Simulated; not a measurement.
The crystal is ZrSe2 (P-3m1).

Symmetry: P-3m1, No. 164, trigonal system. Conventional cell: a = 3.766 Å, b = 3.766 Å, c = 6.150 Å, α = 90.00°, β = 90.00°, γ = 120.00°. Zr has 6 Se at 2.69 Å nearest. Se has 3 Zr at 2.69 Å nearest. Farther neighbours and most contacts between anions are not listed.

```yaml
crystal:
  lattice:
    - [3.76600, 0.00000, 0.00000]
    - [-1.88300, 3.26145, 0.00000]
    - [0.00000, 0.00000, 6.15000]
  atoms:
    - { symbol: Zr, position: [0.00000, 0.00000, 0.00000] }
    - { symbol: Se, position: [0.66667, 0.33333, 0.74195] }
    - { symbol: Se, position: [0.33333, 0.66667, 0.25805] }
```

Geometry: measured lattice cell, ions relaxed with PBE; the structure entry is the Materials Project's. The runs that relaxed it are not among those shown.

Gaps computed with an electronic-structure code without a self-energy: LDA 0.13 eV, PBE 0.21 eV, PBE+SOC 0.07 eV, HSE06 0.85 eV and PBE0 1.51 eV. The mean ε∞ by PBE perturbation theory is 13.74.

Estimate the G0W0@PBE gap with 6×6×4 mesh, 485 empty bands, screening to 200 eV, PAW set soft_1 files.

About 0.95 eV: on its mesh the run moves the gap from 0.20 eV by +0.75 eV. Among the scalar-relativistic levels given, HSE06 is nearest (−0.10 eV). One-shot corrections scale roughly with one over ε∞, here 0.07. Spin-orbit coupling is not in that value; its −0.14 eV at the PBE level would bring it to about 0.80 eV. Bands and cutoff are finite, so the gap is not at the basis limit. The miss can reach some tenths of an eV and take either sign; the mesh is an error of its own. The 6×6×4 mesh is coarse for this cell (its supercell is 23 Å along the shortest edge). The RPA ε∞ on it, from the PBE start, is 8.18 and 23.29; such meshes misread the long-range screening, most where the gap is narrow. The many-body steps are scalar-relativistic: spin-orbit coupling is not in them.

Wall times in the study that this comes from, which may hold more runs than are used here (ZrSe2, 3 atoms, cutoff 420 eV), all on 1 × NVIDIA H100 80GB HBM3 (shared by up to 6 runs) with 3 threads of AMD EPYC 7R13 (Zen 3), shared host:

| run | level | k-mesh | empty bands | screening cutoff | frequencies | wall time |
| --- | --- | --- | --- | --- | --- | --- |
| SCF and bands | PBE | 12×12×4 | – | – | – | 8.3 s |
| G0W0 | PBE | 6×6×4 | 485 | 200 eV | contour deformation | 65 s |
| SCF and bands | HSE06 | 6×6×2 | – | – | – | 18 s |
| SCF and bands | PBE, spin-orbit | 12×12×4 | – | – | – | 16 s |
| dielectric response | PBE | 6×6×4 | – | – | – | 2.1 min |
| SCF and bands | PBE0 | 6×6×2 | – | – | – | 23 s |
| SCF and bands | LDA | 12×12×4 | – | – | – | 7.9 s |

[Paths, hosts, dates, memory and timing lines, banners, echoed tables and standing remarks are left out of the program output.]

[Logs are printed without paths, hosts, clocks, repeated set-up lines and the standing remarks that a program may print on its own settings, such as how far it seeks lower states.]

[Runs of the session that timed out or met a known fault of the program may be left out.]

[Cells called generated may have been cut or substituted from an entry of the Crystallography Open Database or the Materials Project.]

[Hosts, paths, dates, database ids (printed as entryN), source tags and the programs' standing remarks are cut or masked in the printed files.]
